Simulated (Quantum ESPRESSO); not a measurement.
# MnRh: the choice of functional, part 2 of 3

Two starts of MnRh are run at each rung of the functional.

Quantum ESPRESSO 7.5; LDA; plane waves with GBRV 1.5 LDA potentials, no spin-orbit coupling (settings of the first rung).

So far, largest spin moment in the atom's sphere (μB): step 2 (rung 1, start ferro +, LDA GBRV, Quantum ESPRESSO) 2.91; step 3 (rung 1, start antiferro q=(1/2,1/2,1/2) +-, LDA GBRV, Quantum ESPRESSO) 2.88; step 4 (rung 2, start ferro +, PBEsol GBRV, Quantum ESPRESSO) 3.20; step 5 (rung 2, start antiferro q=(1/2,1/2,1/2) +-, PBEsol GBRV, Quantum ESPRESSO) 3.12; step 6 (rung 3, start ferro +, PBE GBRV, Quantum ESPRESSO) 3.24.

### 7. Rung 3, start antiferro q=(1/2,1/2,1/2) +-

Level of this step: PBE; plane waves with GBRV 1.5 PBE potentials, no spin-orbit coupling (Quantum ESPRESSO).

The input, pw.in:

```
&CONTROL
  calculation = 'scf'
  prefix = 'pwscf'
  outdir = './tmp'
  pseudo_dir = './pseudo'
  disk_io = 'nowf'
  tprnfor = .true.
  tstress = .true.
/
&SYSTEM
  ibrav = 0
  nat = 4
  ntyp = 3
  ecutwfc = 40
  ecutrho = 280
  nbnd = 39
  occupations = 'smearing'
  smearing = 'fd'
  degauss = 0.00999582
  nspin = 2
  starting_magnetization(1) = 0.2333
  starting_magnetization(2) = -0.2333
  starting_magnetization(3) = 0
/
&ELECTRONS
  conv_thr = 8d-09
  electron_maxstep = 150
  mixing_beta = 0.3
/
ATOMIC_SPECIES
Mn1    54.9380 mn_pbe_v1.5.uspp.F.UPF
Mn2    54.9380 mn_pbe_v1.5.uspp.F.UPF
Rh    102.9055 rh_pbe_v1.4.uspp.F.UPF
CELL_PARAMETERS angstrom
   5.5578593002    0.0000000000    0.0000000000
   2.7789296501    2.7789296501    0.0000000000
   2.7789296501    0.0000000000    3.5600000000
ATOMIC_POSITIONS crystal
Mn1     0.0000000000    0.0000000000    0.0000000000
Mn2     0.5000000000    0.0000000000    0.0000000000
Rh      0.7500000000    0.5000000000    0.5000000000
Rh      0.2500000000    0.5000000000    0.5000000000
K_POINTS automatic
5 10 10 0 0 0
```

Run with:

```sh
$ OMP_NUM_THREADS=1 mpirun -n 2 pw.x -nk 2 -in pw.in > pw.out
```

The program printed:

```text
     [... lines left out ...]
Program PWSCF v.7.5 starts
     [... lines left out ...]
     number of atoms/cell      =            4
     [... lines left out ...]
     number of electrons       =        60.00
     number of Kohn-Sham states=           39
     kinetic-energy cutoff     =      40.0000  Ry
     charge density cutoff     =     280.0000  Ry
     scf convergence threshold =      8.0E-09
     [... lines left out ...]
     16 Sym. Ops., with inversion, found
     [... lines left out ...]
     number of k points=    63  Fermi-Dirac smearing, width (Ry)=  0.0100
     [... lines left out ...]
     iteration # 16     ecut=    40.00 Ry     beta= 0.30
     [... lines left out ...]
     Magnetic moment per site  (integrated on atomic sphere of radius R)
     atom   1 (R=0.197)  charge= 13.5456  magn=  3.1649
     atom   2 (R=0.197)  charge= 13.5456  magn= -3.1648
     atom   3 (R=0.197)  charge= 13.1205  magn=  0.0000
     atom   4 (R=0.197)  charge= 13.1205  magn=  0.0000
     [... lines left out ...]
     the Fermi energy is    18.3167 ev
!    total energy              =    -764.87911232 Ry
     estimated scf accuracy    <          2.7E-09 Ry
     smearing contrib. (-TS)   =      -0.02258075 Ry
     [... lines left out ...]
     total magnetization       =     0.00 Bohr mag/cell
     absolute magnetization    =     6.71 Bohr mag/cell
     convergence has been achieved in  16 iterations
     [... lines left out ...]
     Total force =     0.000000     Total SCF correction =     0.000000
     [... lines left out ...]
          total   stress  (Ry/bohr**3)                   (kbar)     P=      -29.14
     [... lines left out ...]
```

The job ended after 2.4 min (2 MPI ranks of Arm Neoverse V1, shared host; peak memory 0.4 GiB; 4.9 min of CPU time).

Read from the output:

```
magnetization  : 0 μB
final state    : antiferromagnetic
largest moment : 3.165 μB
```

### 8. Rung 4, start ferro +

The input, pw.in:

```
&CONTROL
  calculation = 'scf'
  prefix = 'pwscf'
  outdir = './tmp'
  pseudo_dir = './pseudo'
  disk_io = 'nowf'
  tprnfor = .true.
  tstress = .true.
/
&SYSTEM
  ibrav = 0
  nat = 2
  ntyp = 2
  ecutwfc = 40
  ecutrho = 280
  nbnd = 24
  input_dft = 'wc'
  occupations = 'smearing'
  smearing = 'fd'
  degauss = 0.00999582
  nspin = 2
  starting_magnetization(1) = 0.2333
  starting_magnetization(2) = 0
/
&ELECTRONS
  conv_thr = 4d-09
  electron_maxstep = 150
  mixing_beta = 0.3
/
ATOMIC_SPECIES
Mn     54.9380 mn_pbe_v1.5.uspp.F.UPF
Rh    102.9055 rh_pbe_v1.4.uspp.F.UPF
CELL_PARAMETERS angstrom
   2.7789296501    0.0000000000    0.0000000000
   0.0000000000    2.7789296501    0.0000000000
   0.0000000000    0.0000000000    3.5600000000
ATOMIC_POSITIONS crystal
Mn      0.0000000000    0.0000000000    0.0000000000
Rh      0.5000000000    0.5000000000    0.5000000000
K_POINTS automatic
10 10 10 0 0 0
```

The program printed:

```text
     [... lines left out ...]
Program PWSCF v.7.5 starts
     [... lines left out ...]
     number of atoms/cell      =            2
     [... lines left out ...]
     number of electrons       =        30.00
     number of Kohn-Sham states=           24
     kinetic-energy cutoff     =      40.0000  Ry
     charge density cutoff     =     280.0000  Ry
     scf convergence threshold =      4.0E-09
     [... lines left out ...]
     16 Sym. Ops., with inversion, found
     [... lines left out ...]
     number of k points=   126  Fermi-Dirac smearing, width (Ry)=  0.0100
     [... lines left out ...]
     iteration # 15     ecut=    40.00 Ry     beta= 0.30
     [... lines left out ...]
     Magnetic moment per site  (integrated on atomic sphere of radius R)
     atom   1 (R=0.394)  charge= 13.5430  magn=  3.2119
     atom   2 (R=0.394)  charge= 13.1058  magn=  0.0771
     [... lines left out ...]
     the Fermi energy is    18.2660 ev
!    total energy              =    -382.20783900 Ry
     estimated scf accuracy    <          1.5E-09 Ry
     smearing contrib. (-TS)   =      -0.01133250 Ry
     [... lines left out ...]
     total magnetization       =     3.37 Bohr mag/cell
     absolute magnetization    =     3.51 Bohr mag/cell
     convergence has been achieved in  15 iterations
     [... lines left out ...]
     Total force =     0.000000     Total SCF correction =     0.000000
     [... lines left out ...]
          total   stress  (Ry/bohr**3)                   (kbar)     P=      -74.96
     [... lines left out ...]
```

The job ended after 55 s (2 MPI ranks; peak memory 0.25 GiB; 1.8 min of CPU time).

Numbers from this step:

- magnetization: 3.37 μB
- final state: ferromagnetic
- largest moment: 3.212 μB

### 9. Rung 4, start antiferro q=(1/2,1/2,1/2) +-

The input, pw.in:

```
&CONTROL
  calculation = 'scf'
  prefix = 'pwscf'
  outdir = './tmp'
  pseudo_dir = './pseudo'
  disk_io = 'nowf'
  tprnfor = .true.
  tstress = .true.
/
&SYSTEM
  ibrav = 0
  nat = 4
  ntyp = 3
  ecutwfc = 40
  ecutrho = 280
  nbnd = 39
  input_dft = 'wc'
  occupations = 'smearing'
  smearing = 'fd'
  degauss = 0.00999582
  nspin = 2
  starting_magnetization(1) = 0.2333
  starting_magnetization(2) = -0.2333
  starting_magnetization(3) = 0
/
&ELECTRONS
  conv_thr = 8d-09
  electron_maxstep = 150
  mixing_beta = 0.3
/
ATOMIC_SPECIES
Mn1    54.9380 mn_pbe_v1.5.uspp.F.UPF
Mn2    54.9380 mn_pbe_v1.5.uspp.F.UPF
Rh    102.9055 rh_pbe_v1.4.uspp.F.UPF
CELL_PARAMETERS angstrom
   5.5578593002    0.0000000000    0.0000000000
   2.7789296501    2.7789296501    0.0000000000
   2.7789296501    0.0000000000    3.5600000000
ATOMIC_POSITIONS crystal
Mn1     0.0000000000    0.0000000000    0.0000000000
Mn2     0.5000000000    0.0000000000    0.0000000000
Rh      0.7500000000    0.5000000000    0.5000000000
Rh      0.2500000000    0.5000000000    0.5000000000
K_POINTS automatic
5 10 10 0 0 0
```

The program printed:

```text
     [... lines left out ...]
Program PWSCF v.7.5 starts
     [... lines left out ...]
     number of atoms/cell      =            4
     [... lines left out ...]
     number of electrons       =        60.00
     number of Kohn-Sham states=           39
     kinetic-energy cutoff     =      40.0000  Ry
     charge density cutoff     =     280.0000  Ry
     scf convergence threshold =      8.0E-09
     [... lines left out ...]
     16 Sym. Ops., with inversion, found
     [... lines left out ...]
     number of k points=    63  Fermi-Dirac smearing, width (Ry)=  0.0100
     [... lines left out ...]
     iteration # 16     ecut=    40.00 Ry     beta= 0.30
     [... lines left out ...]
     Magnetic moment per site  (integrated on atomic sphere of radius R)
     atom   1 (R=0.197)  charge= 13.5462  magn=  3.1316
     atom   2 (R=0.197)  charge= 13.5462  magn= -3.1315
     atom   3 (R=0.197)  charge= 13.1082  magn=  0.0000
     atom   4 (R=0.197)  charge= 13.1082  magn=  0.0000
     [... lines left out ...]
     the Fermi energy is    18.1720 ev
!    total energy              =    -764.44157554 Ry
     estimated scf accuracy    <          3.0E-09 Ry
     smearing contrib. (-TS)   =      -0.02262488 Ry
     [... lines left out ...]
     total magnetization       =     0.00 Bohr mag/cell
     absolute magnetization    =     6.64 Bohr mag/cell
     convergence has been achieved in  16 iterations
     [... lines left out ...]
     Total force =     0.000000     Total SCF correction =     0.000000
     [... lines left out ...]
          total   stress  (Ry/bohr**3)                   (kbar)     P=     -105.30
     [... lines left out ...]
```

Run time: 2.5 min. Hardware: 2 MPI ranks; peak memory 0.39 GiB.

This step gave:

```yaml
magnetization: 0 μB
final_state: antiferromagnetic
largest_moment: 3.132 μB
```

### 10. Rung 5, start ferro +

The input, pw.in:

```
&CONTROL
  calculation = 'scf'
  prefix = 'pwscf'
  outdir = './tmp'
  pseudo_dir = './pseudo'
  disk_io = 'nowf'
  tprnfor = .true.
  tstress = .true.
/
&SYSTEM
  ibrav = 0
  nat = 2
  ntyp = 2
  ecutwfc = 40
  ecutrho = 280
  nbnd = 24
  input_dft = 'revpbe'
  occupations = 'smearing'
  smearing = 'fd'
  degauss = 0.00999582
  nspin = 2
  starting_magnetization(1) = 0.2333
  starting_magnetization(2) = 0
/
&ELECTRONS
  conv_thr = 4d-09
  electron_maxstep = 150
  mixing_beta = 0.3
/
ATOMIC_SPECIES
Mn     54.9380 mn_pbe_v1.5.uspp.F.UPF
Rh    102.9055 rh_pbe_v1.4.uspp.F.UPF
CELL_PARAMETERS angstrom
   2.7789296501    0.0000000000    0.0000000000
   0.0000000000    2.7789296501    0.0000000000
   0.0000000000    0.0000000000    3.5600000000
ATOMIC_POSITIONS crystal
Mn      0.0000000000    0.0000000000    0.0000000000
Rh      0.5000000000    0.5000000000    0.5000000000
K_POINTS automatic
10 10 10 0 0 0
```

The program printed:

```text
     [... lines left out ...]
Program PWSCF v.7.5 starts
     [... lines left out ...]
     number of atoms/cell      =            2
     [... lines left out ...]
     number of electrons       =        30.00
     number of Kohn-Sham states=           24
     kinetic-energy cutoff     =      40.0000  Ry
     charge density cutoff     =     280.0000  Ry
     scf convergence threshold =      4.0E-09
     [... lines left out ...]
     16 Sym. Ops., with inversion, found
     [... lines left out ...]
     number of k points=   126  Fermi-Dirac smearing, width (Ry)=  0.0100
     [... lines left out ...]
     iteration # 15     ecut=    40.00 Ry     beta= 0.30
     [... lines left out ...]
     Magnetic moment per site  (integrated on atomic sphere of radius R)
     atom   1 (R=0.394)  charge= 13.5381  magn=  3.2819
     atom   2 (R=0.394)  charge= 13.1243  magn=  0.0904
     [... lines left out ...]
     the Fermi energy is    18.4801 ev
!    total energy              =    -382.50108776 Ry
     estimated scf accuracy    <          1.2E-09 Ry
     smearing contrib. (-TS)   =      -0.01107331 Ry
     [... lines left out ...]
     total magnetization       =     3.45 Bohr mag/cell
     absolute magnetization    =     3.59 Bohr mag/cell
     convergence has been achieved in  15 iterations
     [... lines left out ...]
     Total force =     0.000000     Total SCF correction =     0.000000
     [... lines left out ...]
          total   stress  (Ry/bohr**3)                   (kbar)     P=       38.63
     [... lines left out ...]
```

Wall time 55 s (2 MPI ranks); peak memory 0.25 GiB.

This step gave:

* magnetization: 3.446 μB
* final state: ferromagnetic
* largest moment: 3.282 μB

### 11. Rung 5, start antiferro q=(1/2,1/2,1/2) +-

The input, pw.in:

```
&CONTROL
  calculation = 'scf'
  prefix = 'pwscf'
  outdir = './tmp'
  pseudo_dir = './pseudo'
  disk_io = 'nowf'
  tprnfor = .true.
  tstress = .true.
/
&SYSTEM
  ibrav = 0
  nat = 4
  ntyp = 3
  ecutwfc = 40
  ecutrho = 280
  nbnd = 39
  input_dft = 'revpbe'
  occupations = 'smearing'
  smearing = 'fd'
  degauss = 0.00999582
  nspin = 2
  starting_magnetization(1) = 0.2333
  starting_magnetization(2) = -0.2333
  starting_magnetization(3) = 0
/
&ELECTRONS
  conv_thr = 8d-09
  electron_maxstep = 150
  mixing_beta = 0.3
/
ATOMIC_SPECIES
Mn1    54.9380 mn_pbe_v1.5.uspp.F.UPF
Mn2    54.9380 mn_pbe_v1.5.uspp.F.UPF
Rh    102.9055 rh_pbe_v1.4.uspp.F.UPF
CELL_PARAMETERS angstrom
   5.5578593002    0.0000000000    0.0000000000
   2.7789296501    2.7789296501    0.0000000000
   2.7789296501    0.0000000000    3.5600000000
ATOMIC_POSITIONS crystal
Mn1     0.0000000000    0.0000000000    0.0000000000
Mn2     0.5000000000    0.0000000000    0.0000000000
Rh      0.7500000000    0.5000000000    0.5000000000
Rh      0.2500000000    0.5000000000    0.5000000000
K_POINTS automatic
5 10 10 0 0 0
```

The program printed:

```text
     [... lines left out ...]
Program PWSCF v.7.5 starts
     [... lines left out ...]
     number of atoms/cell      =            4
     [... lines left out ...]
     number of electrons       =        60.00
     number of Kohn-Sham states=           39
     kinetic-energy cutoff     =      40.0000  Ry
     charge density cutoff     =     280.0000  Ry
     scf convergence threshold =      8.0E-09
     [... lines left out ...]
     16 Sym. Ops., with inversion, found
     [... lines left out ...]
     number of k points=    63  Fermi-Dirac smearing, width (Ry)=  0.0100
     [... lines left out ...]
     iteration # 15     ecut=    40.00 Ry     beta= 0.30
     [... lines left out ...]
     Magnetic moment per site  (integrated on atomic sphere of radius R)
     atom   1 (R=0.197)  charge= 13.5415  magn=  3.2093
     atom   2 (R=0.197)  charge= 13.5415  magn= -3.2093
     atom   3 (R=0.197)  charge= 13.1278  magn= -0.0000
     atom   4 (R=0.197)  charge= 13.1278  magn= -0.0000
     [... lines left out ...]
     the Fermi energy is    18.3915 ev
!    total energy              =    -765.02713313 Ry
     estimated scf accuracy    <          2.8E-09 Ry
     smearing contrib. (-TS)   =      -0.02248504 Ry
     [... lines left out ...]
     total magnetization       =     0.00 Bohr mag/cell
     absolute magnetization    =     6.81 Bohr mag/cell
     convergence has been achieved in  15 iterations
     [... lines left out ...]
     Total force =     0.000000     Total SCF correction =     0.000000
     [... lines left out ...]
          total   stress  (Ry/bohr**3)                   (kbar)     P=        8.83
     [... lines left out ...]
```

Run time: 2.3 min. Hardware: 2 MPI ranks; peak memory 0.35 GiB.

Read from the output:

```
magnetization  : 0 μB
final state    : antiferromagnetic
largest moment : 3.209 μB
```

### 12. Rung 6, start ferro +

The input, pw.in:

```
&CONTROL
  calculation = 'scf'
  prefix = 'pwscf'
  outdir = './tmp'
  pseudo_dir = './pseudo'
  disk_io = 'nowf'
  tprnfor = .true.
  tstress = .true.
/
&SYSTEM
  ibrav = 0
  nat = 2
  ntyp = 2
  ecutwfc = 40
  ecutrho = 280
  nbnd = 24
  input_dft = 'rpbe'
  occupations = 'smearing'
  smearing = 'fd'
  degauss = 0.00999582
  nspin = 2
  starting_magnetization(1) = 0.2333
  starting_magnetization(2) = 0
/
&ELECTRONS
  conv_thr = 4d-09
  electron_maxstep = 150
  mixing_beta = 0.3
/
ATOMIC_SPECIES
Mn     54.9380 mn_pbe_v1.5.uspp.F.UPF
Rh    102.9055 rh_pbe_v1.4.uspp.F.UPF
CELL_PARAMETERS angstrom
   2.7789296501    0.0000000000    0.0000000000
   0.0000000000    2.7789296501    0.0000000000
   0.0000000000    0.0000000000    3.5600000000
ATOMIC_POSITIONS crystal
Mn      0.0000000000    0.0000000000    0.0000000000
Rh      0.5000000000    0.5000000000    0.5000000000
K_POINTS automatic
10 10 10 0 0 0
```

The program printed:

```text
     [... lines left out ...]
Program PWSCF v.7.5 starts
     [... lines left out ...]
     number of atoms/cell      =            2
     [... lines left out ...]
     number of electrons       =        30.00
     number of Kohn-Sham states=           24
     kinetic-energy cutoff     =      40.0000  Ry
     charge density cutoff     =     280.0000  Ry
     scf convergence threshold =      4.0E-09
     [... lines left out ...]
     16 Sym. Ops., with inversion, found
     [... lines left out ...]
     number of k points=   126  Fermi-Dirac smearing, width (Ry)=  0.0100
     [... lines left out ...]
     iteration # 15     ecut=    40.00 Ry     beta= 0.30
     [... lines left out ...]
     Magnetic moment per site  (integrated on atomic sphere of radius R)
     atom   1 (R=0.394)  charge= 13.5368  magn=  3.2941
     atom   2 (R=0.394)  charge= 13.1267  magn=  0.0915
     [... lines left out ...]
     the Fermi energy is    18.5072 ev
!    total energy              =    -382.53074184 Ry
     estimated scf accuracy    <          1.4E-09 Ry
     smearing contrib. (-TS)   =      -0.01102899 Ry
     [... lines left out ...]
     total magnetization       =     3.46 Bohr mag/cell
     absolute magnetization    =     3.61 Bohr mag/cell
     convergence has been achieved in  15 iterations
     [... lines left out ...]
     Total force =     0.000000     Total SCF correction =     0.000000
     [... lines left out ...]
          total   stress  (Ry/bohr**3)                   (kbar)     P=       52.57
     [... lines left out ...]
```

Run time: 54 s. Hardware: 2 MPI ranks; peak memory 0.25 GiB.

Numbers from this step:

- magnetization: 3.459 μB
- final state: ferromagnetic
- largest moment: 3.294 μB

### 13. Rung 6, start antiferro q=(1/2,1/2,1/2) +-

The input, pw.in:

```
&CONTROL
  calculation = 'scf'
  prefix = 'pwscf'
  outdir = './tmp'
  pseudo_dir = './pseudo'
  disk_io = 'nowf'
  tprnfor = .true.
  tstress = .true.
/
&SYSTEM
  ibrav = 0
  nat = 4
  ntyp = 3
  ecutwfc = 40
  ecutrho = 280
  nbnd = 39
  input_dft = 'rpbe'
  occupations = 'smearing'
  smearing = 'fd'
  degauss = 0.00999582
  nspin = 2
  starting_magnetization(1) = 0.2333
  starting_magnetization(2) = -0.2333
  starting_magnetization(3) = 0
/
&ELECTRONS
  conv_thr = 8d-09
  electron_maxstep = 150
  mixing_beta = 0.3
/
ATOMIC_SPECIES
Mn1    54.9380 mn_pbe_v1.5.uspp.F.UPF
Mn2    54.9380 mn_pbe_v1.5.uspp.F.UPF
Rh    102.9055 rh_pbe_v1.4.uspp.F.UPF
CELL_PARAMETERS angstrom
   5.5578593002    0.0000000000    0.0000000000
   2.7789296501    2.7789296501    0.0000000000
   2.7789296501    0.0000000000    3.5600000000
ATOMIC_POSITIONS crystal
Mn1     0.0000000000    0.0000000000    0.0000000000
Mn2     0.5000000000    0.0000000000    0.0000000000
Rh      0.7500000000    0.5000000000    0.5000000000
Rh      0.2500000000    0.5000000000    0.5000000000
K_POINTS automatic
5 10 10 0 0 0
```

The program printed:

```text
     [... lines left out ...]
Program PWSCF v.7.5 starts
     [... lines left out ...]
     number of atoms/cell      =            4
     [... lines left out ...]
     number of electrons       =        60.00
     number of Kohn-Sham states=           39
     kinetic-energy cutoff     =      40.0000  Ry
     charge density cutoff     =     280.0000  Ry
     scf convergence threshold =      8.0E-09
     [... lines left out ...]
     16 Sym. Ops., with inversion, found
     [... lines left out ...]
     number of k points=    63  Fermi-Dirac smearing, width (Ry)=  0.0100
     [... lines left out ...]
     iteration # 16     ecut=    40.00 Ry     beta= 0.30
     [... lines left out ...]
     Magnetic moment per site  (integrated on atomic sphere of radius R)
     atom   1 (R=0.197)  charge= 13.5403  magn=  3.2231
     atom   2 (R=0.197)  charge= 13.5403  magn= -3.2230
     atom   3 (R=0.197)  charge= 13.1304  magn=  0.0000
     atom   4 (R=0.197)  charge= 13.1304  magn=  0.0000
     [... lines left out ...]
     the Fermi energy is    18.4193 ev
!    total energy              =    -765.08630096 Ry
     estimated scf accuracy    <          3.3E-09 Ry
     smearing contrib. (-TS)   =      -0.02245231 Ry
     [... lines left out ...]
     total magnetization       =     0.00 Bohr mag/cell
     absolute magnetization    =     6.84 Bohr mag/cell
     convergence has been achieved in  16 iterations
     [... lines left out ...]
     Total force =     0.000000     Total SCF correction =     0.000000
     [... lines left out ...]
          total   stress  (Ry/bohr**3)                   (kbar)     P=       23.38
     [... lines left out ...]
```

It took 2.4 min on 2 MPI ranks; peak memory 0.32 GiB; 4.9 min of CPU time.

Numbers from this step:

```yaml
magnetization: 0 μB
final_state: antiferromagnetic
largest_moment: 3.223 μB
```

(Part 2 of 3 ends here.)

[Logs and program files are shortened in this print: banners, set-up blocks, solver, clock and traceback lines can be left out without a mark of their own.]

[Logs are printed without paths, hosts, clocks, repeated set-up lines and the standing remarks that a program may print on its own settings, such as how far it seeks lower states.]

[Hosts, paths, dates, database ids (printed as entryN), source tags and the programs' standing remarks are cut or masked in the printed files.]

[Where a cell is said to come from a database of computed structures, the database is the Materials Project.]
